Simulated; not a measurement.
## GaN: electronic free energy of the static lattice less the lowest against volume, fitted and tested on a withheld row

System: GaN, 1 Ga and 1 N in the cell, space group F-43m. From the study “GaN: band edges against volume”.

Method: DFT LDA, scalar-relativistic, plane waves, PAW. Settings shared by all rows: cutoff 420 eV, 10×10×10 k-mesh, Gaussian occupations, smearing width 0.02 eV. A parabola through the 4 points from -10.4 to 14.3 GPa with the conduction minimum at Γ gives a gap of 1.96 eV and a slope of 33 meV/GPa at zero pressure. Semilocal functionals usually give gaps that are too small, and light masses that are too light along with them. Spin–orbit coupling is left out, which can shift and split bands of the heavier elements.

Each row is one run; the cell is scaled evenly and the fractional positions agree within 0.0002.

Computed values, one withheld (times on 4 threads of Intel Xeon 6975P-C (Granite Rapids), shared host):

```tsv
volume (Å³/atom)	electronic free energy of the static lattice less the lowest (meV/atom)	time
9.397	203.4	0.3 s
9.9498	78.2	0.31 s
10.392	22.1	0.3 s
10.724	?	0.31 s
11.387	0.0	0.39 s
11.719	16.8	0.31 s
```

Q: Choose a law, fit it, and give the withheld electronic free energy of the static lattice less the lowest (volume = 10.724 Å³/atom).

**Law.** Energy against volume follows the Birch–Murnaghan form, which is a polynomial in the Eulerian strain: second order (which fixes B′ at 4), a parabola in t = (V/10.724)^(−2/3) − 1. In symbols, E = c0 + c1 t + c2 t², with electronic free energy of the static lattice less the lowest in meV/atom.

**Fit.** Least squares on 5 rows gives c0 = 0.36987, c1 = 669.019 and c2 = 16680.4.

```tsv
volume (Å³/atom)	t	computed	fit	computed − fit
9.397	0.092056	203.4	203.31	0.09
9.9498	0.051223	78.2	78.41	-0.21
10.392	0.021187	22.1	22.03	0.07
11.387	-0.039203	0.0	-0.22	0.22
11.719	-0.057436	16.8	16.97	-0.17
```

The slope vanishes at t = -0.02005, so the minimum lies at V = 10.724 × (1 + t)^(−3/2) = 11.05 Å³/atom. There B = V d²E/dV² = (4/9)(1 + t)² (d²E/dt²) / V = 206 GPa.

**Prediction.** At volume = 10.724 Å³/atom, t = 0, so the law predicts 0.37 meV/atom. The computed value is 0.7 meV/atom, 0.33 above the prediction. The row lies between fitted rows, so this is an interpolation. The miss is 2 times the rms residual of the fit, 0.16.

[Launcher and loader lines and one remark on files are left out of these logs.]

[Logs are printed without paths, hosts, clocks, repeated set-up lines and the standing remarks that a program may print on its own settings, such as how far it seeks lower states.]

[Hosts, paths, dates, database ids (printed as entryN), source tags and the programs' standing remarks are cut or masked in the printed files.]
